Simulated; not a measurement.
# An electron started on one Mn atom in MnGa2S4 (I-4)

Aim: find out whether an added electron stays on one Mn atom in MnGa2S4 (I-4) by distorting the lattice there, how its energy compares with the band edge, and how the answer depends on the level of theory. The model is a cell of 56 host atoms.

Program: an electronic-structure code. Level of theory: plane-wave PAW DFT, PBEsol+U; relaxation of all atoms of a supercell at fixed charge in a uniform background; PAW set soft_1. Results are calculated unless marked as measured.

### Step 1. Starting point

The cell holds 56 atoms: 8 Mn, 16 Ga and 32 S. Its edges and angles: a = 12.783 Å, b = 12.783 Å, c = 12.783 Å, α = 129.6°, β = 129.6°, γ = 74.1°. It derives from MnGa2S4 (space group I-4). Nearest the centre at fractional (0.625, 0.375, 0.250): Mn29 at 0.00 Å, S39 at 2.56 Å, S14 at 2.56 Å, S34 at 2.56 Å, S47 at 2.56 Å, Ga52 at 3.73 Å, Ga3 at 3.73 Å, Ga31 at 3.73 Å. The cell carries charge −1.

Screening for the image-charge correction: ε∞ = (5.86, 5.86, 5.97), ε0 = (8.61, 8.61, 9.25), computed on the host (DFPT, PBEsol+U).

The cell's shortest repeat is 10.9 Å.

The centre named in tables marks the trial (one Mn atom), and distances without another origin count from it. The distances above are those of the displaced start. The host is magnetic; its moments were started ferromagnetic, high spin, and no other order was tried. Moments below are changes from the cell without the carrier.

### Step 2. Relaxation with the electron, PBEsol+U (7 eV)

A Hubbard term on the orbitals that would hold the carrier penalises fractional filling; its size is not known beforehand, so several values are tried from the same distorted start. U acts on Mn d 7.0 eV, through orthogonalised atomic orbitals. A carrier doesn't trap itself from the perfect lattice, where equivalent sites compete, so the atoms around the trial site start displaced and the site's starting moment is changed by the carrier's spin. The total moment is locked to the host's, changed by one carrier.

qm1_M39_trap.U7relax/input.yaml

```yaml
crystal:
  lattice:
    - [-5.44695024, 5.44695024, 10.20125981]
    - [5.44695024, -5.44695024, 10.20125981]
    - [5.44695024, 5.44695024, -10.20125981]
  atoms:
    - { symbol: Mn, position: [0.125, 0.375, 0.25], spin: 5.0 }
    - { symbol: Ga, position: [0.375, 0.125, 0.25] }
    - { symbol: Ga, position: [0.25, 0.25, 0.0] }
    - { symbol: S, position: [0.187373, 0.440853, 0.012331] }
    - { symbol: S, position: [0.059147, 0.071478, 0.246521] }
    - { symbol: S, position: [0.324958, 0.312627, 0.253479] }
    - { symbol: S, position: [0.428522, 0.175042, 0.487669] }
    - { symbol: Mn, position: [0.125, 0.375, 0.75], spin: 5.0 }
    - { symbol: Ga, position: [0.375, 0.125, 0.75] }
    - { symbol: Ga, position: [0.25, 0.25, 0.5] }
    - { symbol: S, position: [0.187373, 0.440853, 0.512331] }
    - { symbol: S, position: [0.059147, 0.071478, 0.746521] }
    - { symbol: S, position: [0.324958, 0.312627, 0.753479] }
    - { symbol: S, position: [0.418812, 0.165333, 0.974818] }
    - { symbol: Mn, position: [0.125, 0.875, 0.25], spin: 5.0 }
    - { symbol: Ga, position: [0.375, 0.625, 0.25] }
    - { symbol: Ga, position: [0.25, 0.75, 0.0] }
    - { symbol: S, position: [0.187373, 0.940853, 0.012331] }
    - { symbol: S, position: [0.059147, 0.571478, 0.246521] }
    - { symbol: S, position: [0.324958, 0.812627, 0.253479] }
    - { symbol: S, position: [0.428522, 0.675042, 0.487669] }
    - { symbol: Mn, position: [0.125, 0.875, 0.75], spin: 5.0 }
    - { symbol: Ga, position: [0.375, 0.625, 0.75] }
    - { symbol: Ga, position: [0.25, 0.75, 0.5] }
    - { symbol: S, position: [0.187373, 0.940853, 0.512331] }
    - { symbol: S, position: [0.059147, 0.571478, 0.746521] }
    - { symbol: S, position: [0.324958, 0.812627, 0.753479] }
    - { symbol: S, position: [0.428522, 0.675042, 0.987669] }
    - { symbol: Mn, position: [0.625, 0.375, 0.25], spin: 4.0 }
    - { symbol: Ga, position: [0.875, 0.125, 0.25] }
    - { symbol: Ga, position: [0.75, 0.25, 0.0] }
    - { symbol: S, position: [0.687373, 0.440853, 0.012331] }
    - { symbol: S, position: [0.559147, 0.071478, 0.246521] }
    - { symbol: S, position: [0.834667, 0.309485, 0.253479] }
    - { symbol: S, position: [0.928522, 0.175042, 0.487669] }
    - { symbol: Mn, position: [0.625, 0.375, 0.75], spin: 5.0 }
    - { symbol: Ga, position: [0.875, 0.125, 0.75] }
    - { symbol: Ga, position: [0.75, 0.25, 0.5] }
    - { symbol: S, position: [0.690515, 0.443994, 0.525182] }
    - { symbol: S, position: [0.559147, 0.071478, 0.746521] }
    - { symbol: S, position: [0.824958, 0.312627, 0.753479] }
    - { symbol: S, position: [0.928522, 0.175042, 0.987669] }
    - { symbol: Mn, position: [0.625, 0.875, 0.25], spin: 5.0 }
    - { symbol: Ga, position: [0.875, 0.625, 0.25] }
    - { symbol: Ga, position: [0.75, 0.75, 0.0] }
    - { symbol: S, position: [0.687373, 0.940853, 0.012331] }
    - { symbol: S, position: [0.556006, 0.581188, 0.246521] }
    - { symbol: S, position: [0.824958, 0.812627, 0.253479] }
    - { symbol: S, position: [0.928522, 0.675042, 0.487669] }
    - { symbol: Mn, position: [0.625, 0.875, 0.75], spin: 5.0 }
    - { symbol: Ga, position: [0.875, 0.625, 0.75] }
    - { symbol: Ga, position: [0.75, 0.75, 0.5] }
    - { symbol: S, position: [0.687373, 0.940853, 0.512331] }
    - { symbol: S, position: [0.559147, 0.571478, 0.746521] }
    - { symbol: S, position: [0.824958, 0.812627, 0.753479] }
    - { symbol: S, position: [0.928522, 0.675042, 0.987669] }
  host:
    repeats: [2, 2, 2]
    atoms:
      - { symbol: Mn, position: [0.25, 0.75, 0.5], spin: 5.0 }
      - { symbol: Ga, position: [0.75, 0.25, 0.5] }
      - { symbol: Ga, position: [0.5, 0.5, 0.0] }
      - { symbol: S, position: [0.374746, 0.881705, 0.024662] }
      - { symbol: S, position: [0.118295, 0.142957, 0.493041] }
      - { symbol: S, position: [0.649916, 0.625254, 0.506959] }
      - { symbol: S, position: [0.857043, 0.350084, 0.975338] }
total_charge: -1
basis:
  ecutwfc: 420
  xc_grid: 2
hamiltonian:
  xc: pbesol
  hubbard:
    sites: [{ species: Mn, l: d, u_eff: 7.0 }]
    projectors: ortho-atomic
  pseudopotentials: { kind: paw, paw: { folder: soft_1 }, xc_functional: pbe }
kpoints:
  mp_grid: { grid: [1, 1, 1] }
magnetization:
  spin_polarized: true
  initial_magnetization: 39
  spin_locking: { lock_magnetization: hard }
scf:
  occupations: { method: fixed }
  max_iter: 60
output:
  forces: true
  charged_corrections:
    epsilon: [5.86, 5.86, 5.97]
    static_epsilon: [8.61, 8.61, 9.25]
    defect_position: [0.625, 0.375, 0.25]
relax:
  f_tol: 0.025
  max_steps: 60
  random_displacement: { amplitude: 0.02, seed: 579 }
checkpoint:
  write: "../qm1_M39_trap.U7relax.run"
  compress: false
  write_wavefunctions: true
  write_every: 100000
```

Command:

```console
dft run input.yaml --threads 4 --pin off --max-ram 9420MiB --backend cpu --events-out ev --progress --plain --runs-dir out
```

Numbers of over 12 decimals in the logs are rounded to 6 here.

Output:

```text
[... repeated set-up lines and file paths are left out, and long positions are rounded to six places ...]
Engine: dft, aarch64-unknown-linux-gnu
Pseudopotentials: kind: paw
Pseudopotential: Mn, paw, valence charge 15, recommended cutoff 420 eV (normal), soft_1/Mn.paw
Pseudopotential: Ga, paw, valence charge 13, recommended cutoff 420 eV (normal), soft_1/Ga.paw
Pseudopotential: S, paw, valence charge 6, recommended cutoff 420 eV (normal), soft_1/S.paw
Functional definition: PBEsol
  exchange = pbesol_x
  correlation = pbesol_c
Crystal: 56 atoms, lattice volume = 1210.656 Å³
Basis set: ecut = 420 eV, 23695 PW (Γ), exchange–correlation on 180×180×180 points (8 copies of the dense FFT grid, shifted against one another)
Bands: 336, of which v1, the nominal top of the filled ones, is band 261 counted from 1 (260 counted from 0)
Symmetry: 1 space group operations
k-points: 1
Non-local potential: Mn, projectors of the file, l = 0: 3, l = 1: 2, l = 2: 3, l = 3: 1
Non-local potential: Ga, projectors of the file, l = 0: 2, l = 1: 2, l = 2: 3, l = 3: 1
Non-local potential: S, projectors of the file, l = 0: 2, l = 1: 2, l = 2: 1
PAW form: soft (Blöchl's): semilocal exchange-correlation on the pseudo side does not see the compensation charge
PAW frozen core: Mn, regenerated for the run's functional, and the local potential with it (the file was generated under x = pbe(κ = 0.804, μ = 0.219515), c = pbe(β = 0.066725))
PAW frozen core: Ga, regenerated for the run's functional, and the local potential with it (the file was generated under x = pbe(κ = 0.804, μ = 0.219515), c = pbe(β = 0.066725))
PAW frozen core: S, regenerated for the run's functional, and the local potential with it (the file was generated under x = pbe(κ = 0.804, μ = 0.219515), c = pbe(β = 0.066725))
PAW one-centre angular grid: Mn, 590 points (default); XC on 64 Gauss nodes
PAW one-centre angular grid: Ga, 590 points (default); XC on 64 Gauss nodes
PAW one-centre angular grid: S, 110 points (default); XC on 64 Gauss nodes
Initial density: superposition of atomic densities (chi_scale 0.1, normalization cell, long waves kept (reshape's long-wave potential 0.02 eV rms))
Starting moments: Σ|m| = 39 μB on 8 of 56 sites
Initial wavefunctions: pseudopotential atomic-orbital guess
Functional: x = pbesol(κ = 0.804, μ = 0.123457), c = pbesol(β = 0.046)
SCF iter   1: F=—  HF=-119176.309151 eV  |F-HF|=—  |Δ(HF+E_count)|=         —  Δρ=2.44e-2 (↑2.14e-2 ↓2.44e-2)  dr2=2.40e1  dr2_m=1.60e0  M=39.000 μB ∫|m|=39.899 μB  β_m=0.30  ethr=3.10e-3  ⟨swp⟩=5.0  Hψ=2150  notcnv=0  defer=91
preconditioner: auto → Resta (q_TF=auto, 2.371 Å⁻¹)  ε∞=4.3  [insulator: Δε(μ)=0.305 eV  Ē_g=12.479 eV  n_scr=262 (ndim 8)  ℏωp=22.8 eV  f_vac=0.000  ε∞_Penn≈4.3]
spin=Collinear: Resta preconditioning applied to the charge; magnetization (m = ρ↑ − ρ↓) channel mixes plain (no charge-response kernel on spin).
SCF iter   2: F=—  HF=-119173.903462 eV  |F-HF|=—  |Δ(HF+E_count)|=    2.41e0  Δρ=1.73e-2 (↑1.50e-2 ↓1.73e-2)  dr2=9.47e0  dr2_m=9.62e-1  M=39.000 μB ∫|m|=40.090 μB  β_m=0.54  ethr=3.10e-3  ⟨swp⟩=3.0  Hψ=1232  notcnv=0  defer=127
SCF iter   3: F=—  HF=-119174.611736 eV  |F-HF|=—  |Δ(HF+E_count)|=   7.08e-1  Δρ=4.79e-3 (↑4.52e-3 ↓4.79e-3)  dr2=6.22e-1  dr2_m=8.16e-2  M=39.000 μB ∫|m|=40.440 μB  β_m=0.56  ethr=1.82e-3  ⟨swp⟩=3.0  Hψ=961  notcnv=0  defer=137
SCF iter   4: F=—  HF=-119174.675524 eV  |F-HF|=—  |Δ(HF+E_count)|=   6.38e-2  Δρ=1.64e-3 (↑1.64e-3 ↓1.58e-3)  dr2=8.98e-2  dr2_m=4.19e-3  M=39.000 μB ∫|m|=40.590 μB  β_m=0.66  ethr=1.19e-4  ⟨swp⟩=2.5  Hψ=1124  notcnv=0  defer=147
SCF iter   5: F=—  HF=-119174.693846 eV  |F-HF|=—  |Δ(HF+E_count)|=   1.83e-2  Δρ=6.90e-4 (↑6.90e-4 ↓4.01e-4)  dr2=1.31e-2  dr2_m=7.69e-4  M=39.000 μB ∫|m|=40.650 μB  β_m=0.70  ethr=1.72e-5  ⟨swp⟩=3.0  Hψ=1216  notcnv=0  defer=147
SCF iter   6: F=—  HF=-119174.698494 eV  |F-HF|=—  |Δ(HF+E_count)|=   4.65e-3  Δρ=2.38e-4 (↑2.38e-4 ↓1.68e-4)  dr2=1.99e-3  dr2_m=8.92e-5  M=39.000 μB ∫|m|=40.666 μB  β_m=0.73  ethr=2.51e-6  ⟨swp⟩=2.0  Hψ=1084  notcnv=0  defer=147
SCF iter   7: F=—  HF=-119174.699716 eV  |F-HF|=—  |Δ(HF+E_count)|=   1.22e-3  Δρ=7.29e-5 (↑7.29e-5 ↓7.24e-5)  dr2=2.69e-4  dr2_m=3.19e-6  M=39.000 μB ∫|m|=40.672 μB  β_m=0.86  ethr=3.82e-7  ⟨swp⟩=2.0  Hψ=1075  notcnv=0  defer=147
SCF iter   8: F=—  HF=-119174.700068 eV  |F-HF|=—  |Δ(HF+E_count)|=   3.52e-4  Δρ=2.04e-5 (↑2.04e-5 ↓1.50e-5)  dr2=1.60e-5  dr2_m=3.71e-7  M=39.000 μB ∫|m|=40.673 μB  β_m=0.88  ethr=5.17e-8  ⟨swp⟩=2.0  Hψ=1082  notcnv=0  defer=147
SCF iter   9: F=-119174.700078 eV  HF=-119174.700084 eV  |F-HF|=5.35e-6  |Δ(HF+E_count)|=   1.55e-5  Δρ=1.46e-5 (↑1.46e-5 ↓7.29e-6)  dr2=3.64e-6  dr2_m=2.68e-7  M=39.000 μB ∫|m|=40.673 μB  ethr=3.00e-9  ⟨swp⟩=4.5  Hψ=1822  notcnv=0
SCF 1 converged in 9 iterations: F = -119174.700078 eV  dr2 = 3.64e-6
  greatest PAW one-centre occupation: 1.000 electrons in one spin orbital (limit 2), on the Mn atom at site 0 (counted from 0), in its partial waves of l = 1
relax step   1: F+E_penalty+E_count = -119174.70007821 eV  Δ(F+E_penalty+E_count) = +0.000e0 eV  max|allowed force component| = 8.296e-1 eV/Å  Δτ_max = 0.0000 Å  (9 SCF iters, dr2 threshold 1.56e-5 eV, accepted)
[... the SCF cycles and remarks between the steps are left out from here to the last step ...]
relax step   2: F+E_penalty+E_count = -119175.01879730 eV  Δ(F+E_penalty+E_count) = -3.187e-1 eV  max|allowed force component| = 2.519e-1 eV/Å  Δτ_max = 0.1059 Å  (5 SCF iters, dr2 threshold 4.30e-5 eV, accepted)
relax step   3: F+E_penalty+E_count = -119175.05229275 eV  Δ(F+E_penalty+E_count) = -3.350e-2 eV  max|allowed force component| = 9.350e-3 eV/Å  Δτ_max = 0.0302 Å  (6 SCF iters, dr2 threshold 3.97e-6 eV, accepted)
iter 1 solved again at ethr=1.46e-10 eV; its pass at ethr=3.10e-3 eV (dr2=7.60e-7 eV) is discarded
SCF iter   1: F=—  HF=-119175.052293 eV  |F-HF|=—  |Δ(HF+E_count)|=         —  Δρ=4.05e-6 (↑4.05e-6 ↓3.96e-6)  dr2=7.60e-7  dr2_m=2.65e-8  M=39.000 μB ∫|m|=40.724 μB  β_m=0.30  ethr=1.46e-10  ⟨swp⟩=1.0  Hψ=1762  notcnv=0  defer=108
SCF iter   2: F=—  HF=-119175.052293 eV  |F-HF|=—  |Δ(HF+E_count)|=   1.09e-7  Δρ=2.97e-6 (↑2.87e-6 ↓2.97e-6)  dr2=4.52e-7  dr2_m=1.19e-8  M=39.000 μB ∫|m|=40.724 μB  β_m=0.64  ethr=1.46e-10  ⟨swp⟩=1.0  Hψ=568  notcnv=0  defer=108
SCF iter   3: F=-119175.052293 eV  HF=-119175.052293 eV  |F-HF|=2.06e-8  |Δ(HF+E_count)|=   2.68e-7  Δρ=1.15e-6 (↑1.15e-6 ↓1.02e-6)  dr2=6.31e-8  dr2_m=8.56e-10  M=39.000 μB ∫|m|=40.724 μB  ethr=1.92e-11  ⟨swp⟩=3.0  Hψ=1961  notcnv=0
SCF 4 converged in 3 iterations: F = -119175.052293 eV  dr2 = 6.31e-8
relax step   4: F+E_penalty+E_count = -119175.05229290 eV  Δ(F+E_penalty+E_count) = -1.429e-7 eV  max|allowed force component| = 9.305e-3 eV/Å  Δτ_max = 0.0000 Å  (3 SCF iters, accepted)
NSCF: frozen V_eff on 1 k-points
the band table was solved once a step of the walk had ended and its energy, with any forces and stress, was formed, with the checks that follow a solve (2251 applications of the Hamiltonian). They found nothing against the state; [...]
SCF converged after 3 iterations
Magnetization: 39.0000 μB (280.0000 up, 241.0000 down)
Absolute magnetization: 40.6978 μB (∫|ρ↑−ρ↓|, with the PAW one-centre terms)
Spin contamination: 1.1238 ħ² per cell (⟨S²⟩ above its minimum at these occupations)
Per-site moments (μB) at R_I (Å): [(4.427734, 1.016021), (-0.00155425, 0.942835), (0.00227476, 0.941435), [... 53 left out ...]
Free energy (F): -119175.052293 eV
Harris-Foulkes:  -119175.052293 eV  (|F-HF|=2.06e-8)
Internal energy: -119175.052293 eV  (E = F + TS)
E sigma→0 (E₀):  -119175.052293 eV
Fermi energy:    7.838792 (↑ 5.431521, ↓ 7.927421) eV
--- Per-component energies (eV) ---
  E_band       = -4490.513383
  E_kinetic    = 7661.880894
  E_local      = -56254.637892  (includes V_loc(G=0)·N_el)
  E_nonlocal   = 3393.573601
  E_hartree    = 27582.189878
  E_xc         = -4663.413266
  E_vxc        = -4619.165658  (∫ρ·V_xc dr)
  E_hubbard    = 5.995126  (on-site DFT+U / exact-exchange correction)
  E_vhub       = -132.878723  (the Hubbard potential's part of the band-sum identity)
  E_paw        = -60629.359943  (= ΣΔE_a)
  E_vpaw       = -9703.690180  (= ΣTr[D̂ρ^β])
  E_aug_tail   = -0.002530  (compensation charges beyond the density's cutoff)
  E_ewald      = -36288.425412
  E_core_change = 17.147250  (= ΣΔE_core)
  E_smearing   = -0.000000  (= −TS)
  E_closure    = 0.000000  (closes the sum)
  E_deformation_potential = -12.339691  (in the stress; not in F)
  Σ components = -119175.052293   (vs F -119175.052293, Δ=0.00e0)
--- Forces (eV/Å), atoms counted from 1 ---
  atom   1  Mn    -0.00429255     0.00245987     0.00193441
  atom   2  Ga    -0.00087297     0.00344207     0.00288849
  atom   3  Ga    -0.00000751     0.00555477    -0.00199491
  [... 10 atoms left out ...]
  atom  14  S      0.00808275    -0.00411857     0.00064147
  [... 14 atoms left out ...]
  atom  29  Mn    -0.00339937     0.00386532    -0.00447716
  [... 1 atom left out ...]
  atom  31  Ga     0.00229092     0.00202440    -0.00486793
  [... 2 atoms left out ...]
  atom  34  S     -0.00176085    -0.00469165     0.00224408
  [... 3 atoms left out ...]
  atom  38  Ga    -0.00470495     0.00465742    -0.00104720
  atom  39  S      0.00002611     0.00190981     0.00544892
  [... 7 atoms left out ...]
  atom  47  S      0.00015017     0.00274600     0.00353861
  [... 3 atoms left out ...]
  atom  51  Ga    -0.00147829    -0.00200305    -0.00469358
  atom  52  Ga    -0.00240943    -0.00349805    -0.00031857
  [... 4 atoms left out ...]
  max |Σ_I F_I| component: 3.39e-5 eV/Å
--- Charged-cell corrections in eV (Makov–Payne, q = -1.000 e, ε = [8.610, 8.610, 9.250]) ---
  F (periodic)     = -119175.052293  (uncorrected; the corrections below are reported, never added to it)
  E_corr1          = +0.220662  (monopole, q²α_M/2ε̄L, of the cell on which ε is isotropic)
  F Makov-Payne    = -119174.831631  (F + E_corr1; no measured alignment; for a localised charge, not one spread in a band: unchecked)
  no potential alignment in this run, which stands beside a crystal: run the host's input off dft write-host-input, and read the two finished runs by dft place-levels (neither reads a slab, a wire or a sheet, whose cell leaves a vacuum)
--- Band table (eV) ---
  k-point 0 ↑: bands = ["-75.9225", "-75.9223", "-75.9223", "-75.9217", [... 328 left out ...] "11.6551", "11.7301", "11.7724", "11.7725"]
  k-point 0 ↓: bands = ["-70.9864", "-70.9861", "-70.9861", "-70.9857", [... 328 left out ...] "12.2266", "12.2276", "12.3909", "12.3915"]
Occupation matrices written to <dir>
--- The result so far, ahead of a search for a lower minimum behind the relaxation; the run's own can be another ---
--- Relaxed structure (4 steps of the walk, 4 accepted, 0 SCFs on fresh bases) ---
  F+E_penalty+E_count = -119175.05229290 eV   max|allowed force component| = 9.305e-3 eV/Å
  atoms:
    - { symbol: Mn, position: [0.124969, 0.375203, 0.250060] }
    - { symbol: Ga, position: [0.374700, 0.124945, 0.249656] }
    - { symbol: Ga, position: [0.250200, 0.250007, -9.678108154503309e-6] }
    [... 10 atoms left out ...]
    - { symbol: S, position: [0.427277, 0.172354, 0.985512] }
    [... 14 atoms left out ...]
    - { symbol: Mn, position: [0.624910, 0.375035, 0.249812] }
    [... 1 atom left out ...]
    - { symbol: Ga, position: [0.749936, 0.249980, -7.849665765533032e-5] }
    [... 2 atoms left out ...]
    - { symbol: S, position: [0.827392, 0.313030, 0.254508] }
    [... 3 atoms left out ...]
    - { symbol: Ga, position: [0.749637, 0.250126, 0.499709] }
    - { symbol: S, position: [0.686683, 0.441615, 0.514168] }
    [... 7 atoms left out ...]
    - { symbol: S, position: [0.558578, 0.572893, 0.245377] }
    [... 3 atoms left out ...]
    - { symbol: Ga, position: [0.875186, 0.624867, 0.749917] }
    - { symbol: Ga, position: [0.750165, 0.749912, 0.500062] }
    [... 60 atoms left out ...]
```

The job ended after 91 s (4 threads of Arm Neoverse V2, shared host; peak memory 2.7 GiB; 5.9 min of CPU time).

The steps of the relaxation:

```tsv
step	energy less that of the first step (eV)	largest force component (eV/Å)
1	0.0000	0.8296
2	-0.3187	0.2519
3	-0.3522	0.0094
4	-0.3522	0.0093
```

The atoms that moved most (Å, from the sites as typed, ahead of the random displacement):

```tsv
atom	dx	dy	dz	length
S39	-0.052	-0.067	0.049	0.098
S14	0.051	0.067	0.049	0.097
S34	0.065	-0.053	-0.049	0.097
S47	-0.065	0.053	-0.047	0.096
S49	-0.019	-0.003	-0.022	0.029
S32	0.018	0.003	-0.022	0.029
S55	-0.006	0.019	0.020	0.028
S7	-0.018	-0.006	-0.020	0.027
```

The moves above count from the input, in which the atoms at the trial site were already displaced.

The atoms nearest to the centre after the run:

```tsv
atom	distance (Å)
Mn29	0.002
S39	2.462
S34	2.464
S14	2.465
S47	2.465
Ga38	3.728
Ga3	3.729
Ga52	3.730
Ga31	3.731
```

The sizes of all changes add to about 0.5 μB, shared by more than 30 atoms in effect: the carrier has spread out.

### Step 3. The states that it is compared with

Its energy has a meaning only beside the cell without the carrier and the carrier left in the undistorted cell, under the same functional.

Times on 4 threads of Arm Neoverse V2, shared host:

```tsv
charge	start	kind	largest change of a moment (μB)	time
0	ideal sites	relaxation	-	71 s
−1	the relaxed neutral cell	single point	0.01	39 s
```

[end of part 1 of 2]

[Logs are printed without paths, hosts, clocks, repeated set-up lines and the standing remarks that a program may print on its own settings, such as how far it seeks lower states.]

[Hosts, paths, dates, database ids (printed as entryN), source tags and the programs' standing remarks are cut or masked in the printed files.]

[For some hosts the program warned that the k-mesh of the response run may be too coarse for force constants and the static dielectric constant; such warnings are not shown here.]
